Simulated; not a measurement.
## Collinear magnetic orders of Cobalt

Aim: find out whether Cobalt carries moments, and which collinear order costs least.

Calculated with an electronic-structure code; PBEsol; plane-wave spin-polarised DFT, collinear, default PAW files, self-consistent single point.

In doubt: warnings of the run leave room for a lower electronic state (steps 4, 5, 7), so energies may not be the lowest and differences between runs may mislead.

## (1) The starting structure

It takes space group P6_3/mmc (No. 194, hexagonal). Conventional cell: a = 2.507 Å, b = 2.507 Å, c = 4.070 Å, α = 90.00°, β = 90.00°, γ = 120.00°. Nearest to Co lie 12 Co at 2.50 to 2.51 Å.

## (2) Start 1: ferro ++

The first start has every moment pointing the same way.

Contents of input.yaml:

```yaml
crystal:
  lattice:
    - [2.5074, 0.0, 0.0]
    - [-1.2537, 2.1714720974, 0.0]
    - [0.0, 0.0, 4.0699]
  atoms:
    - { symbol: Co, position: [0.3333333333, 0.6666666667, 0.25], spin: 2.0 }
    - { symbol: Co, position: [0.6666666667, 0.3333333333, 0.75], spin: 2.0 }
magnetization:
  spin_polarized: true
kpoints:
  mp_grid: { grid: [18, 18, 10] }
hamiltonian:
  xc: pbesol
scf:
  occupations: { method: fermi_dirac, width: 0.1 }
checkpoint:
  write: ground.run
  compress: false
  write_wavefunctions: false
  write_every: 100000
```

On the command line:

```bash
$ dft run input.yaml --threads 4 --pin off --max-ram 8192MiB --backend cpu --events-out ev --progress --plain --runs-dir out
```

Numbers of over 12 decimals in the logs are rounded to 6 here.

Log:

```text
Engine: dft, aarch64-unknown-linux-gnu
Pseudopotentials: kind: paw
Pseudopotential: Co, paw, valence charge 17, recommended cutoff 420 eV (normal), Co.paw
Functional definition: PBEsol
  exchange = pbesol_x
  correlation = pbesol_c
Crystal: 2 atoms, lattice volume = 22.160 Å³
Basis set: ecut = 420 eV, 415 PW (Γ)
Bands: 23, of which v1, the nominal top of the filled ones, is band 17 counted from 1 (16 counted from 0)
Symmetry: 24 space group operations
Space group: P63/mmc (ITA 194), of the structure as read, at distance tolerance 2.8e-5 Å
Magnetic group: BNS 194.263 (UNI 1493), of the structure as read, at distance tolerance 2.8e-5 Å
k-points: 222 of 3240
Non-local potential: Co, projectors of the file, l = 0: 3, l = 1: 2, l = 2: 3, l = 3: 1
PAW form: soft (Blöchl's): semilocal exchange-correlation on the pseudo side does not see the compensation charge
PAW frozen core: Co, regenerated for the run's functional, and the local potential with it (the file was generated under x = pbe(κ = 0.804, μ = 0.219515), c = pbe(β = 0.066725))
PAW one-centre angular grid: Co, 590 points (default); XC on 64 Gauss nodes
Initial density: superposition of atomic densities (chi_scale 0.1, normalization cell)
Starting moments: Σ|m| = 4 μB on 2 of 2 sites
Initial wavefunctions: pseudopotential atomic-orbital guess
Functional: x = pbesol(κ = 0.804, μ = 0.123457), c = pbesol(β = 0.046)
SCF iter   1: F=—  HF=-10185.654099 eV  |F-HF|=—  |Δ(HF+E_count)|=         —  Δρ=8.30e-2 (↑6.94e-2 ↓8.30e-2)  dr2=2.86e0  dr2_m=4.38e-2  M=3.435 μB ∫|m|=3.576 μB  β_m=0.30  ethr=3.10e-3  ⟨swp⟩=4.9  Hψ=37357  notcnv=0
Mixer restart at iter 1: flushing history
preconditioner: auto → none  [metal: Δε(μ)=0.003 eV  Ē_g=8.967 eV  σ=0.100 eV  W_gap=0.01  n_scr=8 (ndim 8)  ℏωp=33.5 eV  f_vac=0.000  D(μ)=1.90/eV (n_scr^D=22)  sad-step TF]
SCF iter   2: F=—  HF=-10184.697247 eV  |F-HF|=—  |Δ(HF+E_count)|=   9.57e-1  Δρ=3.14e-2 (↑1.12e-2 ↓3.14e-2)  dr2=1.99e-1  dr2_m=5.33e-2  M=3.485 μB ∫|m|=3.668 μB  β_m=0.35  ethr=3.10e-3  ⟨swp⟩=2.5  Hψ=20668  notcnv=0  defer=46
SCF iter   3: F=—  HF=-10185.168932 eV  |F-HF|=—  |Δ(HF+E_count)|=   4.72e-1  Δρ=1.58e-2 (↑1.58e-2 ↓7.34e-3)  dr2=1.88e-2  dr2_m=1.73e-2  M=3.422 μB ∫|m|=3.644 μB  β_m=0.50  ethr=5.87e-4  ⟨swp⟩=2.1  Hψ=13707  notcnv=0  defer=46
SCF iter   4: F=—  HF=-10185.691739 eV  |F-HF|=—  |Δ(HF+E_count)|=   5.23e-1  Δρ=1.29e-2 (↑1.29e-2 ↓1.17e-2)  dr2=6.52e-2  dr2_m=3.58e-3  M=3.331 μB ∫|m|=3.590 μB  β_m=0.50  ethr=5.54e-5  ⟨swp⟩=2.1  Hψ=18546  notcnv=0  defer=46
SCF iter   5: F=—  HF=-10185.918645 eV  |F-HF|=—  |Δ(HF+E_count)|=   2.27e-1  Δρ=3.68e-3 (↑3.68e-3 ↓2.52e-3)  dr2=4.51e-3  dr2_m=4.81e-4  M=3.263 μB ∫|m|=3.551 μB  β_m=0.75  ethr=5.54e-5  ⟨swp⟩=2.0  Hψ=20941  notcnv=0  defer=46
SCF iter   6: F=—  HF=-10185.948387 eV  |F-HF|=—  |Δ(HF+E_count)|=   2.97e-2  Δρ=6.73e-4 (↑6.73e-4 ↓5.20e-4)  dr2=1.70e-4  dr2_m=2.50e-5  M=3.237 μB ∫|m|=3.539 μB  β_m=0.87  ethr=1.33e-5  ⟨swp⟩=2.4  Hψ=19781  notcnv=0  defer=46
SCF iter   7: F=—  HF=-10185.949804 eV  |F-HF|=—  |Δ(HF+E_count)|=   1.42e-3  Δρ=1.60e-4 (↑1.60e-4 ↓1.44e-4)  dr2=9.26e-6  dr2_m=1.42e-7  M=3.230 μB ∫|m|=3.537 μB  β_m=0.92  ethr=4.99e-7  ⟨swp⟩=2.0  Hψ=18496  notcnv=0  defer=47
SCF iter   8: F=—  HF=-10185.949802 eV  |F-HF|=—  |Δ(HF+E_count)|=   1.70e-6  Δρ=3.19e-5 (↑3.19e-5 ↓1.51e-5)  dr2=2.38e-7  dr2_m=2.58e-8  M=3.230 μB ∫|m|=3.538 μB  β_m=0.92  ethr=2.72e-8  ⟨swp⟩=1.7  Hψ=12334  notcnv=0  defer=47
SCF iter   9: F=-10185.949802 eV  HF=-10185.949802 eV  |F-HF|=1.44e-8  |Δ(HF+E_count)|=   7.07e-8  Δρ=6.88e-6 (↑6.88e-6 ↓4.32e-6)  dr2=1.71e-8  dr2_m=6.71e-10  M=3.230 μB ∫|m|=3.538 μB  ethr=2.94e-10  ⟨swp⟩=1.1  Hψ=26949  notcnv=0
SCF 1 converged in 9 iterations: F = -10185.949802 eV  dr2 = 1.71e-8
  greatest PAW one-centre occupation: 1.001 electrons in one spin orbital (limit 2), on the Co atom at site 1 (counted from 0), in its partial waves of l = 1
SCF converged after 9 iterations
Magnetization: 3.2301 μB (18.6151 up, 15.3849 down)
Absolute magnetization: 3.5385 μB (∫|ρ↑−ρ↓|, with the PAW one-centre terms)
Spin contamination: 0.0535 ħ² per cell (⟨S²⟩ above its minimum at these occupations)
Per-site moments (μB) at R_I (Å): [(1.685828, 1.030153), (1.685828, 1.030153)]
Free energy (F): -10185.949802 eV
Harris-Foulkes:  -10185.949802 eV  (|F-HF|=1.44e-8)
Internal energy: -10185.887577 eV  (E = F + TS)
E sigma→0 (E₀):  -10185.918689 eV
Entropy (-TS):   -0.062226 eV (-31.113 meV/atom)
Fermi energy:    18.056782 eV
--- Per-component energies (eV) ---
  E_band       = -505.572058
  E_kinetic    = 905.868088
  E_local      = -5723.691009  (includes V_loc(G=0)·N_el)
  E_nonlocal   = 911.364145
  E_hartree    = 2391.005434
  E_xc         = -314.819500
  E_vxc        = -408.110460  (∫ρ·V_xc dr)
  E_paw        = -2964.717289  (= ΣΔE_a)
  E_vpaw       = -973.026683  (= ΣTr[D̂ρ^β])
  E_aug_tail   = 0.000120  (compensation charges beyond the density's cutoff)
  E_ewald      = -5391.274405
  E_core_change = 0.376838  (= ΣΔE_core)
  E_smearing   = -0.062226  (= −TS)
  E_closure    = 0.000000  (closes the sum)
  Σ components = -10185.949802   (vs F -10185.949802, Δ=0.00e0)
```

Wall time 4.1 s (4 threads of Arm Neoverse V1, shared host); peak memory 0.48 GiB.

Site moment by atom:

```csv
atom,site moment (μB)
Co1,1.69
Co2,1.69
```

The run ends ferromagnetic, with moments up to 1.69 μB.

## (3) Start 2: antiferro +−

Opposed moments come next; the k mesh has the same density, so that energies compare.

input.yaml, the sections that differ from step 2:

```yaml
crystal:
  lattice:
    - [2.5074, 0.0, 0.0]
    - [-1.2537, 2.1714720974, 0.0]
    - [0.0, 0.0, 4.0699]
  atoms:
    - { symbol: Co, position: [0.3333333333, 0.6666666667, 0.25], spin: 2.0 }
    - { symbol: Co, position: [0.6666666667, 0.3333333333, 0.75], spin: -2.0 }
# magnetization, kpoints, hamiltonian, scf, checkpoint: as in step 2
```

Log:

```text
[...]
Crystal: 2 atoms, lattice volume = 22.160 Å³
Basis set: ecut = 420 eV, 415 PW (Γ)
Bands: 23, of which v1, the nominal top of the filled ones, is band 17 counted from 1 (16 counted from 0)
Symmetry: 12 space group operations
[...]
k-points: 222 of 3240 (time reversal used)
[...]
Starting moments: Σ|m| = 4 μB on 2 of 2 sites
Starting magnetic order: antiferromagnet; an inversion exchanges its spin sublattices: spin-degenerate at every k-point
[...]
SCF iter   1: F=—  HF=-10185.551222 eV  |F-HF|=—  |Δ(HF+E_count)|=         —  Δρ=1.19e-1 (↑1.19e-1 ↓1.19e-1)  dr2=3.14e0  dr2_m=1.62e0  M=0.000 μB ∫|m|=2.456 μB  β_m=0.30  ethr=3.10e-3  ⟨swp⟩=4.9  Hψ=37602  notcnv=0  defer=2
[...]
SCF iter  18: F=-10185.949802 eV  HF=-10185.949802 eV  |F-HF|=7.06e-10  |Δ(HF+E_count)|=   4.16e-9  Δρ=1.49e-6 (↑6.01e-7 ↓1.49e-6)  dr2=7.62e-10  dr2_m=6.62e-11  M=3.230 μB ∫|m|=3.538 μB  ethr=1.77e-11  ⟨swp⟩=1.0  Hψ=24809  notcnv=0
SCF 1 converged in 18 iterations: F = -10185.949802 eV  dr2 = 7.62e-10
[...]
WARN: the starting moments were not kept: 1 of 2 ended reversed and 1 kept their direction, counting a site from 0.1 μB. The largest reversed, site 1 (counted from 0, in the order of the report's site_moments_mub), started with -2.0 μB and closes at +1.7e0 μB in its sphere. The starting moments cancel, and the net magnetisation is 3.3e0 μB in size, over 0.1 of its absolute magnetisation of 3.5e0 μB. The SCF closed on [...]
SCF converged after 18 iterations
Magnetization: 3.2301 μB (18.6151 up, 15.3849 down)
Absolute magnetization: 3.5385 μB (∫|ρ↑−ρ↓|, with the PAW one-centre terms)
[...]
Per-site moments (μB) at R_I (Å): [(1.685825, 1.030153), (1.685818, 1.030153)]
Free energy (F): -10185.949802 eV
[...]
Internal energy: -10185.887576 eV  (E = F + TS)
E sigma→0 (E₀):  -10185.918689 eV
Entropy (-TS):   -0.062226 eV (-31.113 meV/atom)
Fermi energy:    18.056706 eV
[...]
```

Run time: 14 s. Hardware: 4 threads; peak memory 0.55 GiB; 52 s of CPU time.

Site moment by atom:

```csv
atom,site moment (μB)
Co1,1.69
Co2,1.69
```

The run ends ferromagnetic, with moments up to 1.69 μB; some typed moments turned over.

## (4) Order 3, typed as antiferro q=(0,0,1/2) +−+−

Wavevectors q are in fractions of the reciprocal vectors of the first cell as typed.

This order needs a doubled cell of 4 atoms.

input.yaml, the sections that differ from step 3:

```yaml
crystal:
  lattice:
    - [2.5074, 0.0, 0.0]
    - [-1.2537, 2.1714720974, 0.0]
    - [0.0, 0.0, 8.1398]
  atoms:
    - { symbol: Co, position: [0.3333333333, 0.6666666667, 0.125], spin: 2.0 }
    - { symbol: Co, position: [0.3333333333, 0.6666666667, 0.625], spin: -2.0 }
    - { symbol: Co, position: [0.6666666667, 0.3333333333, 0.375], spin: 2.0 }
    - { symbol: Co, position: [0.6666666667, 0.3333333333, 0.875], spin: -2.0 }
kpoints:
  mp_grid: { grid: [18, 18, 5] }
# magnetization, hamiltonian, scf, checkpoint: as in step 3
```

Log:

```text
[...]
Crystal: 4 atoms, lattice volume = 44.319 Å³
Basis set: ecut = 420 eV, 873 PW (Γ)
Bands: 46, of which v1, the nominal top of the filled ones, is band 34 counted from 1 (33 counted from 0)
Symmetry: 12 space group operations
[...]
k-points: 165 of 1620
[...]
Starting moments: Σ|m| = 8 μB on 4 of 4 sites
[...]
Absolute magnetization: 6.0834 μB (∫|ρ↑−ρ↓|, with the PAW one-centre terms)
[...]
Per-site moments (μB) at R_I (Å): [(1.472593, 1.030153), (-1.472593, 1.030153), (1.472593, 1.030153), (-1.472593, 1.030153)]
Free energy (F): -20371.439037 eV
[...]
Internal energy: -20371.247316 eV  (E = F + TS)
E sigma→0 (E₀):  -20371.343177 eV
Entropy (-TS):   -0.191721 eV (-47.930 meV/atom)
Fermi energy:    18.097877 eV
[...]
[key lines of the parts left out:]
SCF converged after 12 iterations
Magnetization: 0.0000 μB (34.0000 up, 34.0000 down)
```

It took 10 s on 4 threads; peak memory 0.79 GiB; 38 s of CPU time.

Site moment by atom:

```csv
atom,site moment (μB)
Co1,1.47
Co2,-1.47
Co3,1.47
Co4,-1.47
```

The run ends antiferromagnetic, with moments up to 1.47 μB, 115 meV an atom above the first run in free energy.

## (5) Order 4, typed as antiferro q=(0,1/2,1/2) +−+−

The density is converged from the given moments; the state reached depends on that start.

This order needs a doubled cell of 4 atoms.

This run holds the same structure in another cell (b 2.507 → 5.015 Å, c 8.140 → 4.780 Å, α 90.0 → 58.4°, β 90.0 → 105.2°).

input.yaml, the sections that differ from step 4:

```yaml
crystal:
  lattice:
    - [2.5074, 0.0, 0.0]
    - [-2.5074, 4.3429441948, 0.0]
    - [-1.2537, 2.1714720974, 4.0699]
  atoms:
    - { symbol: Co, position: [0.3333333333, 0.2083333333, 0.25], spin: 2.0 }
    - { symbol: Co, position: [0.3333333333, 0.7083333333, 0.25], spin: -2.0 }
    - { symbol: Co, position: [0.6666666667, 0.7916666666, 0.75], spin: 2.0 }
    - { symbol: Co, position: [0.6666666667, 0.2916666666, 0.75], spin: -2.0 }
kpoints:
  mp_grid: { grid: [17, 17, 17] }
# magnetization, hamiltonian, scf, checkpoint: as in step 4
```

Log:

```text
[...]
Crystal: 4 atoms, lattice volume = 44.319 Å³
Basis set: ecut = 420 eV, 847 PW (Γ)
Bands: 46, of which v1, the nominal top of the filled ones, is band 34 counted from 1 (33 counted from 0)
Symmetry: 4 space group operations
[...]
k-points: 1305 of 4913
[...]
Starting moments: Σ|m| = 8 μB on 4 of 4 sites
[...]
Absolute magnetization: 2.9847 μB (∫|ρ↑−ρ↓|, with the PAW one-centre terms)
[...]
Per-site moments (μB) at R_I (Å): [(0.730953, 1.030153), (-0.730953, 1.030153), (0.730953, 1.030153), (-0.730953, 1.030153)]
Free energy (F): -20371.087125 eV
[...]
Internal energy: -20370.738427 eV  (E = F + TS)
E sigma→0 (E₀):  -20370.912776 eV
Entropy (-TS):   -0.348697 eV (-87.174 meV/atom)
Fermi energy:    17.987429 eV
[...]
[key lines of the parts left out:]
SCF converged after 12 iterations
Magnetization: 0.0000 μB (34.0000 up, 34.0000 down)
```

Run time: 2.2 min. Hardware: 4 threads; peak memory 4.3 GiB.

The run ends antiferromagnetic, with moments up to 0.731 μB, 203 meV an atom above the first run in free energy.

## (6) Order 5, typed as antiferro q=(0,1/2,0) +−−+

The density is converged from the given moments; the state reached depends on that start.

The cell is doubled to 4 atoms to hold this order.

This run holds the same structure in another cell (c 4.780 → 4.070 Å, α 58.4 → 90.0°, β 105.2 → 90.0°).

input.yaml, the sections that differ from step 5:

```yaml
crystal:
  lattice:
    - [2.5074, 0.0, 0.0]
    - [-2.5074, 4.3429441948, 0.0]
    - [0.0, 0.0, 4.0699]
  atoms:
    - { symbol: Co, position: [0.3333333333, 0.3333333334, 0.25], spin: 2.0 }
    - { symbol: Co, position: [0.3333333333, 0.8333333333, 0.25], spin: -2.0 }
    - { symbol: Co, position: [0.6666666667, 0.1666666666, 0.75], spin: -2.0 }
    - { symbol: Co, position: [0.6666666667, 0.6666666666, 0.75], spin: 2.0 }
kpoints:
  mp_grid: { grid: [18, 9, 10] }
# magnetization, hamiltonian, scf, checkpoint: as in step 5
```

Log:

```text
[...]
Crystal: 4 atoms, lattice volume = 44.319 Å³
Basis set: ecut = 420 eV, 843 PW (Γ)
Bands: 46, of which v1, the nominal top of the filled ones, is band 34 counted from 1 (33 counted from 0)
Symmetry: 8 space group operations
[...]
k-points: 300 of 1620
[...]
Starting moments: Σ|m| = 8 μB on 4 of 4 sites
[...]
Absolute magnetization: 7.0770 μB (∫|ρ↑−ρ↓|, with the PAW one-centre terms)
[...]
Per-site moments (μB) at R_I (Å): [(1.685836, 1.030153), (1.685807, 1.030153), (1.685807, 1.030153), (1.685836, 1.030153)]
Free energy (F): -20371.899605 eV
[...]
Internal energy: -20371.775153 eV  (E = F + TS)
E sigma→0 (E₀):  -20371.837379 eV
Entropy (-TS):   -0.124452 eV (-31.113 meV/atom)
Fermi energy:    18.056703 eV
[...]
[key lines of the parts left out:]
SCF converged after 18 iterations
Magnetization: 6.4602 μB (37.2301 up, 30.7699 down)
```

The job ended after 38 s (4 threads; peak memory 1.1 GiB; 2.4 min of CPU time).

The run ends ferromagnetic, with moments up to 1.69 μB; some typed moments turned over.

## (7) Order 6, typed as antiferro q=(0,1/2,0) +−+−

This order needs a doubled cell of 4 atoms.

input.yaml, the sections that differ from step 6:

```yaml
crystal:
  lattice:
    - [2.5074, 0.0, 0.0]
    - [-2.5074, 4.3429441948, 0.0]
    - [0.0, 0.0, 4.0699]
  atoms:
    - { symbol: Co, position: [0.3333333333, 0.3333333334, 0.25], spin: 2.0 }
    - { symbol: Co, position: [0.3333333333, 0.8333333333, 0.25], spin: -2.0 }
    - { symbol: Co, position: [0.6666666667, 0.1666666666, 0.75], spin: 2.0 }
    - { symbol: Co, position: [0.6666666667, 0.6666666666, 0.75], spin: -2.0 }
# magnetization, kpoints, hamiltonian, scf, checkpoint: as in step 6
```

Log:

```text
[...]
Crystal: 4 atoms, lattice volume = 44.319 Å³
Basis set: ecut = 420 eV, 843 PW (Γ)
Bands: 46, of which v1, the nominal top of the filled ones, is band 34 counted from 1 (33 counted from 0)
Symmetry: 8 space group operations
[...]
k-points: 300 of 1620
[...]
Starting moments: Σ|m| = 8 μB on 4 of 4 sites
[...]
k-point 0 ↑: bands = [... 30 lower, 17.7874, 17.9201, 17.9201, 19.1097, 19.1097, 19.2426, 19.3597, 19.4030, ... 8 higher]
  k-point 1 ↑: bands = [... 30 lower, 17.5349, 17.9873, 17.9873, 19.1048, 19.1048, 19.2144, 19.3173, 19.3999, ... 8 higher]
  k-point 2 ↑: bands = [... 30 lower, 17.9554, 18.1541, 18.1541, 19.0391, 19.0826, 19.0826, 19.2950, 19.3910, ... 8 higher]
  k-point 299 ↓: bands = [... 30 lower, 16.1380, 16.1380, 17.4082, 17.4082, 17.4082, 17.4082, 20.3218, 20.3218, ... 8 higher]
[key lines of the parts left out:]
SCF converged after 12 iterations
Magnetization: -6.4602 μB (30.7699 up, 37.2301 down)
Free energy (F): -20371.899605 eV
Fermi energy:    18.056697 eV
```

Wall time 2.9 min (4 threads); peak memory 1.5 GiB; 11 min of CPU time.

The run ends ferromagnetic, with moments up to 1.69 μB; some typed moments turned over.

## (8) Energies of the orders

Lowest of the starts tried; no proof of the ground state; «order kept» is no where a typed moment turned over or fell under 0.15 μB. Ranking, by row:

```csv
typed order,final state,order kept,energy over the lowest (meV an atom),energy (meV a magnetic atom),largest moment (μB),net moment (μB a cell),atoms
antiferro +-,ferromagnetic,no,0,0,1.686,3.23,2
"antiferro q=(0,1/2,0) +--+",ferromagnetic,no,0,0,1.686,6.46,4
ferro ++,ferromagnetic,yes,0,0,1.686,3.23,2
"antiferro q=(0,1/2,0) +-+-",ferromagnetic,no,0,0,1.686,-6.46,4
"antiferro q=(0,0,1/2) +-+-",antiferromagnetic,yes,115.1,115.1,1.473,0,4
"antiferro q=(0,1/2,1/2) +-+-",antiferromagnetic,yes,203.1,203.1,0.731,0,4
```

## (9) What came out

```json
{
 "lowest state found": "ferromagnetic (typed antiferro +−)",
 "largest site moment in that state": "1.69 μB",
 "net moment a cell in that state": "3.23 μB",
 "next state": "antiferromagnetic, 115 meV a magnetic atom higher"
}
```

In words: Of the runs that finished, the ferromagnetic state from the start «antiferro +−» lies lowest, with moments up to 1.69 μB, 115 meV a magnetic atom below the next, an antiferromagnetic state. 3 of 6 starts lost or turned typed moments, so their energies belong to the state reached, not the one typed.

What this leaves open: The k meshes of the cells are not all equivalent, which blurs small differences. Only free energies at a smearing of 0.1 eV are compared; with states at the Fermi level the differences shift at zero width. Only 3 distinct collinear end states were compared; further patterns, canted and longer-period orders are not in the ranking. The cell is a database entry; whether it is the phase that this substance takes at low temperature was not checked, so the results belong to this structure alone.

[Logs and program files are shortened in this print: banners, set-up blocks, solver, clock and traceback lines can be left out without a mark of their own.]

[Logs are printed without paths, hosts, clocks, repeated set-up lines and the standing remarks that a program may print on its own settings, such as how far it seeks lower states.]

[Hosts, paths, dates, database ids (printed as entryN), source tags and the programs' standing remarks are cut or masked in the printed files.]

[Where a cell is said to come from a database of computed structures, the database is the Materials Project.]
